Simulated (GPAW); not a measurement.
# Cost against accuracy in the optics of MoSe2

Settings are changed, step by step, from a base run on MoSe2. The cell comes from an older database entry, whose edges can differ from later determinations, mostly by under a per cent.

Method: DFT, PBE, plane-wave PAW (GPAW data sets), scalar-relativistic, RPA, optical limit, in GPAW 26.7.0.

Report form: the programs' logs are mostly left out.

The database entry behind the starting cell has ideal inner coordinates that were not refined, so it need not match the best structure at ambient conditions.

## Step 1: The starting structure

Symmetry: P6_3/mmc, No. 194, hexagonal system. The conventional cell has a = 3.288 Å, b = 3.288 Å, c = 12.900 Å, α = 90.00°, β = 90.00°, γ = 120.00°. Nearest to Mo lie 6 Se at 2.49 Å. Se has 3 Mo at 2.49 Å nearest. Farther neighbours and most contacts between anions are not listed.

Coordinates:

```cif
data_structure
_symmetry_space_group_name_H-M 'P6_3/mmc'
_symmetry_Int_Tables_number 194
_cell_length_a 3.2880
_cell_length_b 3.2880
_cell_length_c 12.9000
_cell_angle_alpha 90.000
_cell_angle_beta 90.000
_cell_angle_gamma 120.000
_cell_volume 120.78
loop_
_atom_site_label
_atom_site_type_symbol
_atom_site_symmetry_multiplicity
_atom_site_Wyckoff_symbol
_atom_site_fract_x
_atom_site_fract_y
_atom_site_fract_z
_atom_site_occupancy
Mo1 Mo 2 c 0.66667 0.33333 0.75000 1
Se1 Se 4 f 0.66667 0.33333 0.37500 1
```

## Step 2: Dielectric function, RPA

Local fields let the induced charge screen the field inside the cell, which as a rule lowers ε, most along directions where the density is uneven.

df.py reads:

```python
from gpaw.response.df import DielectricFunction

df = DielectricFunction('full.gpw', frequencies={'type': 'nonlinear', 'domega0': 0.03, 'omega2': 8},
                        ecut=70,
                        eta=0.12,
                        nbands=90,
                        txt='df.txt')
for direction in ['x', 'z']:
    df.get_dielectric_function(xc='RPA', direction=direction, filename=f'df_{direction}.csv')
```

Started as:

```console
$ OMP_NUM_THREADS=1 python df.py
```

It took 2.7 min on 1 thread of Arm Neoverse N1, shared host; peak memory 0.82 GiB.

Read-outs, printed or worked out from the files:

```
electronic dielectric constant ε∞, mean over x, y and z (by symmetry where fewer were run) : 12.08
main peak of Im epsilon, first axis                                                        : 2.800 eV
```

The Im ε has structure finer than the step of the table below, so its rows give means over 0.5 eV, whole bins alone (the curve runs from 0 to 14.0 eV). Peaks (eV: height): E ∥ x 2.82: 22.8; E ∥ z 2.47: 7.00, 7.38: 5.66, 9.48: 7.55.

Values under the direct gap are tails of Lorentzian lines. Table of Im ε by photon energy; means over each step:

| photon energy (eV) | E ∥ x | E ∥ z |
| --- | --- | --- |
| 0.5 | 0.213 | 0.0444 |
| 1.0 | 0.731 | 0.112 |
| 1.5 | 3.33 | 0.288 |
| 2.0 | 8.01 | 1.82 |
| 2.5 | 17.9 | 5.65 |
| 3.0 | 20.8 | 4.36 |
| 3.5 | 16.0 | 3.51 |
| 4.0 | 14.2 | 3.26 |
| 4.5 | 12.2 | 2.54 |
| 5.0 | 9.69 | 2.72 |
| 5.5 | 7.84 | 2.67 |
| 6.0 | 7.11 | 3.08 |
| 6.5 | 5.61 | 3.16 |
| 7.0 | 3.94 | 4.11 |
| 7.5 | 3.19 | 5.27 |
| 8.0 | 2.26 | 3.91 |
| 8.5 | 2.54 | 4.54 |
| 9.0 | 3.07 | 6.59 |
| 9.5 | 4.00 | 7.09 |
| 10.0 | 4.28 | 5.91 |
| 10.5 | 3.97 | 5.61 |
| 11.0 | 3.86 | 5.28 |
| 11.5 | 2.85 | 4.55 |
| 12.0 | 2.46 | 3.52 |
| 12.5 | 2.07 | 2.81 |
| 13.0 | 2.18 | 2.12 |
| 13.5 | 1.59 | 1.71 |

## Step 3: Scissors of 2 eV

A scissors shift moves all empty bands up rigidly, as a cheap stand-in for the quasiparticle correction.

Edit df.py of step 2 so:

```diff
@@ -6,2 +6,3 @@
                         nbands=90,
+                        eshift=2,
                         txt='df.txt')
```

Started as:

```console
$ OMP_NUM_THREADS=1 python df.py
```

Elapsed: 2.7 min, on 1 thread; peak memory 0.82 GiB.

Read-outs, printed or worked out from the files:

| Property | Result |
| --- | --- |
| electronic dielectric constant ε∞, mean over x, y and z (by symmetry where fewer were run) | 8.329 |
| main peak of Im epsilon, first axis | 4.797 eV |

The runs together, line E ∥ x. Im ε, E ∥ x against photon energy; read off at these points:

| photon energy (eV) | base run | scissors of 2 eV |
| --- | --- | --- |
| 0.00 | 0 | 0 |
| 0.50 | 0.206 | 0.0355 |
| 1.00 | 0.639 | 0.0759 |
| 1.50 | 3.48 | 0.128 |
| 2.00 | 7.25 | 0.207 |
| 2.50 | 18.4 | 0.350 |
| 2.82 | 22.8 | 0.538 |
| 3.00 | 20.5 | 0.749 |
| 3.50 | 15.5 | 3.58 |
| 4.00 | 13.2 | 7.42 |
| 4.50 | 12.8 | 18.6 |
| 4.79 | 10.0 | 23.1 |
| 5.00 | 9.95 | 20.8 |
| 5.50 | 7.67 | 15.7 |
| 6.00 | 7.06 | 13.4 |
| 6.50 | 5.45 | 12.9 |
| 7.00 | 3.67 | 10.0 |
| 7.50 | 3.15 | 7.71 |
| 8.00 | 2.17 | 7.11 |
| 8.50 | 2.60 | 5.50 |
| 9.00 | 3.01 | 3.71 |
| 9.50 | 3.99 | 3.19 |
| 10.00 | 4.48 | 2.20 |
| 10.10 | 4.56 | 2.33 |
| 10.50 | 3.92 | 2.61 |
| 11.00 | 4.04 | 3.02 |
| 11.50 | 2.95 | 4.01 |
| 12.00 | 2.48 | 4.49 |
| 12.50 | 1.95 | 3.95 |
| 13.00 | 2.21 | 4.10 |
| 13.50 | 1.53 | 2.97 |

ε∞ goes from 12.1 to 8.33 and the main peak goes from 2.80 to 4.80 eV, at about the same cost.

## Step 4: Scissors of 3 eV

The gap is opened by hand; the transitions move up and the static response falls.

Edit df.py of step 3 so:

```diff
@@ -6,3 +6,3 @@
                         nbands=90,
-                        eshift=2,
+                        eshift=3,
                         txt='df.txt')
```

Started as:

```console
$ OMP_NUM_THREADS=1 python df.py
```

Run time: 2.7 min. Hardware: 1 thread; peak memory 0.82 GiB.

This step gave:

```
electronic dielectric constant ε∞, mean over x, y and z (by symmetry where fewer were run) : 7.343
main peak of Im epsilon, first axis                                                        : 5.802 eV
```

The runs together, line E ∥ x. Im ε, E ∥ x against photon energy; read off at these points:

| photon energy (eV) | base run | scissors of 3 eV |
| --- | --- | --- |
| 0.00 | 0 | 0 |
| 0.50 | 0.206 | 0.0205 |
| 1.00 | 0.639 | 0.0428 |
| 1.50 | 3.48 | 0.0691 |
| 2.00 | 7.25 | 0.103 |
| 2.50 | 18.4 | 0.151 |
| 2.82 | 22.8 | 0.194 |
| 3.00 | 20.5 | 0.225 |
| 3.50 | 15.5 | 0.366 |
| 4.00 | 13.2 | 0.764 |
| 4.50 | 12.8 | 3.59 |
| 5.00 | 9.95 | 7.45 |
| 5.50 | 7.67 | 18.6 |
| 5.82 | 7.07 | 23.2 |
| 6.00 | 7.06 | 20.9 |
| 6.50 | 5.45 | 15.8 |
| 7.00 | 3.67 | 13.4 |
| 7.50 | 3.15 | 12.9 |
| 8.00 | 2.17 | 10.0 |
| 8.50 | 2.60 | 7.73 |
| 9.00 | 3.01 | 7.12 |
| 9.50 | 3.99 | 5.52 |
| 10.00 | 4.48 | 3.73 |
| 10.10 | 4.56 | 3.59 |
| 10.50 | 3.92 | 3.19 |
| 11.00 | 4.04 | 2.21 |
| 11.50 | 2.95 | 2.62 |
| 12.00 | 2.48 | 3.03 |
| 12.50 | 1.95 | 4.00 |
| 13.00 | 2.21 | 4.53 |
| 13.50 | 1.53 | 3.95 |

ε∞ goes from 12.1 to 7.34 and the main peak goes from 2.80 to 5.80 eV, at about the same cost.

## Step 5: ALDA kernel

The adiabatic LDA kernel adds short-range exchange and correlation to the response; in crystals it binds no excitons.

This step: DFT, PBE, plane-wave PAW (GPAW data sets), scalar-relativistic, linear-response TDDFT with the ALDA kernel, optical limit (GPAW 26.7.0).

df.py reads:

```python
from gpaw.response.df import DielectricFunction

df = DielectricFunction('full.gpw', frequencies={'type': 'nonlinear', 'domega0': 0.03, 'omega2': 8},
                        ecut=70,
                        eta=0.12,
                        nbands=90,
                        txt='df.txt')
for direction in ['x', 'z']:
    df.get_dielectric_function(xc='ALDA', direction=direction, filename=f'df_{direction}.csv')
```

Started as:

```console
$ OMP_NUM_THREADS=1 python df.py
```

The job ended after 3.6 min (1 thread; peak memory 1.8 GiB).

This step gave:

- electronic dielectric constant ε∞, mean over x, y and z (by symmetry where fewer were run): 12.48
- main peak of Im epsilon, first axis: 2.778 eV

The runs together, line E ∥ x. The Im ε, E ∥ x by photon energy; read off at these points:

| photon energy (eV) | base run | ALDA kernel |
| --- | --- | --- |
| 0.00 | 0 | 0 |
| 0.50 | 0.206 | 0.219 |
| 1.00 | 0.639 | 0.684 |
| 1.50 | 3.48 | 3.77 |
| 2.00 | 7.25 | 7.90 |
| 2.50 | 18.4 | 19.5 |
| 2.78 | 22.8 | 23.6 |
| 2.82 | 22.8 | 23.5 |
| 3.00 | 20.5 | 20.3 |
| 3.50 | 15.5 | 15.2 |
| 4.00 | 13.2 | 13.4 |
| 4.50 | 12.8 | 13.3 |
| 5.00 | 9.95 | 10.3 |
| 5.50 | 7.67 | 7.93 |
| 6.00 | 7.06 | 7.21 |
| 6.50 | 5.45 | 5.24 |
| 7.00 | 3.67 | 3.64 |
| 7.50 | 3.15 | 3.03 |
| 8.00 | 2.17 | 2.14 |
| 8.50 | 2.60 | 2.67 |
| 9.00 | 3.01 | 3.19 |
| 9.50 | 3.99 | 4.25 |
| 10.00 | 4.48 | 4.72 |
| 10.10 | 4.56 | 4.72 |
| 10.50 | 3.92 | 4.09 |
| 11.00 | 4.04 | 4.11 |
| 11.50 | 2.95 | 3.03 |
| 12.00 | 2.48 | 2.50 |
| 12.50 | 1.95 | 2.01 |
| 13.00 | 2.21 | 2.22 |
| 13.50 | 1.53 | 1.55 |

ε∞ goes from 12.1 to 12.5 and the main peak goes from 2.80 to 2.78 eV, at 1.4 times the base run's time.

## Step 6: ALDA kernel with scissors of 0.5 eV

ALDA on top of RPA lets exchange and correlation respond too.

Edit df.py of step 5 so:

```diff
@@ -6,2 +6,3 @@
                         nbands=90,
+                        eshift=0.5,
                         txt='df.txt')
```

Started as:

```console
$ OMP_NUM_THREADS=1 python df.py
```

Elapsed: 3.5 min, on 1 thread; peak memory 1.8 GiB.

Read-outs, printed or worked out from the files:

* electronic dielectric constant ε∞, mean over x, y and z (by symmetry where fewer were run): 11.08
* main peak of Im epsilon, first axis: 3.278 eV

The runs together, line E ∥ x. Table of Im ε, E ∥ x by photon energy; read off at these points:

| photon energy (eV) | base run | ALDA kernel with scissors of 0.5 eV |
| --- | --- | --- |
| 0.00 | 0 | 0 |
| 0.50 | 0.206 | 0.120 |
| 1.00 | 0.639 | 0.295 |
| 1.50 | 3.48 | 0.737 |
| 2.00 | 7.25 | 3.81 |
| 2.50 | 18.4 | 7.94 |
| 2.82 | 22.8 | 15.3 |
| 3.00 | 20.5 | 19.6 |
| 3.26 | 18.6 | 23.7 |
| 3.50 | 15.5 | 20.4 |
| 4.00 | 13.2 | 15.2 |
| 4.50 | 12.8 | 13.4 |
| 5.00 | 9.95 | 13.3 |
| 5.50 | 7.67 | 10.4 |
| 6.00 | 7.06 | 7.94 |
| 6.50 | 5.45 | 7.22 |
| 7.00 | 3.67 | 5.25 |
| 7.50 | 3.15 | 3.64 |
| 8.00 | 2.17 | 3.04 |
| 8.50 | 2.60 | 2.14 |
| 9.00 | 3.01 | 2.67 |
| 9.50 | 3.99 | 3.19 |
| 10.00 | 4.48 | 4.25 |
| 10.10 | 4.56 | 4.54 |
| 10.50 | 3.92 | 4.73 |
| 11.00 | 4.04 | 4.09 |
| 11.50 | 2.95 | 4.11 |
| 12.00 | 2.48 | 3.04 |
| 12.50 | 1.95 | 2.50 |
| 13.00 | 2.21 | 2.01 |
| 13.50 | 1.53 | 2.22 |

ε∞ goes from 12.1 to 11.1 and the main peak goes from 2.80 to 3.28 eV, at 1.3 times the base run's time. Kernel and scissors change together here, so their effects are mixed.

## Step 7: ALDA kernel with scissors of 1 eV

Edit df.py of step 6 so:

```diff
@@ -6,3 +6,3 @@
                         nbands=90,
-                        eshift=0.5,
+                        eshift=1,
                         txt='df.txt')
```

Started as:

```console
$ OMP_NUM_THREADS=1 python df.py
```

It took 3.5 min on 1 thread; peak memory 1.8 GiB.

This step gave:

- electronic dielectric constant ε∞, mean over x, y and z (by symmetry where fewer were run): 10.02
- main peak of Im epsilon, first axis: 3.779 eV

The runs together, line E ∥ x. Table of Im ε, E ∥ x by photon energy; read off at these points:

| photon energy (eV) | base run | ALDA kernel with scissors of 1 eV |
| --- | --- | --- |
| 0.00 | 0 | 0 |
| 0.50 | 0.206 | 0.0755 |
| 1.00 | 0.639 | 0.172 |
| 1.50 | 3.48 | 0.332 |
| 2.00 | 7.25 | 0.767 |
| 2.50 | 18.4 | 3.84 |
| 2.82 | 22.8 | 7.84 |
| 3.00 | 20.5 | 8.01 |
| 3.50 | 15.5 | 19.6 |
| 3.76 | 16.0 | 23.7 |
| 4.00 | 13.2 | 20.5 |
| 4.50 | 12.8 | 15.2 |
| 5.00 | 9.95 | 13.4 |
| 5.50 | 7.67 | 13.3 |
| 6.00 | 7.06 | 10.4 |
| 6.50 | 5.45 | 7.94 |
| 7.00 | 3.67 | 7.23 |
| 7.50 | 3.15 | 5.25 |
| 8.00 | 2.17 | 3.66 |
| 8.50 | 2.60 | 3.04 |
| 9.00 | 3.01 | 2.15 |
| 9.50 | 3.99 | 2.67 |
| 10.00 | 4.48 | 3.20 |
| 10.10 | 4.56 | 3.35 |
| 10.50 | 3.92 | 4.25 |
| 11.00 | 4.04 | 4.72 |
| 11.50 | 2.95 | 4.11 |
| 12.00 | 2.48 | 4.12 |
| 12.50 | 1.95 | 3.05 |
| 13.00 | 2.21 | 2.50 |
| 13.50 | 1.53 | 2.02 |

ε∞ goes from 12.1 to 10.0 and the main peak goes from 2.80 to 3.78 eV, at 1.3 times the base run's time. Kernel and scissors change together here, so their effects are mixed.

## Step 8: Runs side by side

Times are for 1 thread of Arm Neoverse N1, shared host. Results by setting:

| no. | run | electronic dielectric constant ε∞, mean over x, y and z (by symmetry where fewer were run) | main peak of Im epsilon, first axis (eV) | time | memory (GiB) |
| --- | --- | --- | --- | --- | --- |
| 1 | dielectric function, RPA | 12.08 | 2.800 | 2.7 min | 0.82 |
| 2 | scissors of 2 eV | 8.329 | 4.797 | 2.7 min | 0.82 |
| 3 | scissors of 3 eV | 7.343 | 5.802 | 2.7 min | 0.82 |
| 4 | ALDA kernel | 12.48 | 2.778 | 3.6 min | 1.8 |
| 5 | ALDA kernel with scissors of 0.5 eV | 11.08 | 3.278 | 3.5 min | 1.8 |
| 6 | ALDA kernel with scissors of 1 eV | 10.02 | 3.779 | 3.5 min | 1.8 |

## Step 9: Outcome

* electronic dielectric constant ε∞, mean over x, y and z (by symmetry where fewer were run) (RPA): 12.1
* main peak of Im epsilon, first axis: 2.80 eV

ε∞ moves most in “scissors of 3 eV” (-39 %), “scissors of 2 eV” (-31 %) and “ALDA kernel with scissors of 1 eV” (-17 %). Local fields change the static value along x from 15.75 to 14.82 (-6 %). Across the runs of step 8 the electronic dielectric constant ε∞, mean over x, y and z (by symmetry where fewer were run) runs from 7.34 (scissors of 3 eV) to 12.5 (ALDA kernel). In the base spectrum excitons and phonon-assisted transitions are missing; PBE gaps are as a rule too small, which pulls the onset down and ε∞ up. The sum runs over mesh points, so small or evenly spaced maxima can still be ripples of the mesh. In this version of GPAW the matrix elements of the optical limit are incomplete, which can lower ε − 1 by up to a tenth where first-row anions or d states rule, and shift it by more in d metals.

[Machine, clock and banner lines and Python warnings are left out of the logs.]

[Logs are printed without paths, hosts, clocks, repeated set-up lines and the standing remarks that a program may print on its own settings, such as how far it seeks lower states.]

[Hosts, paths, dates, database ids (printed as entryN), source tags and the programs' standing remarks are cut or masked in the printed files.]
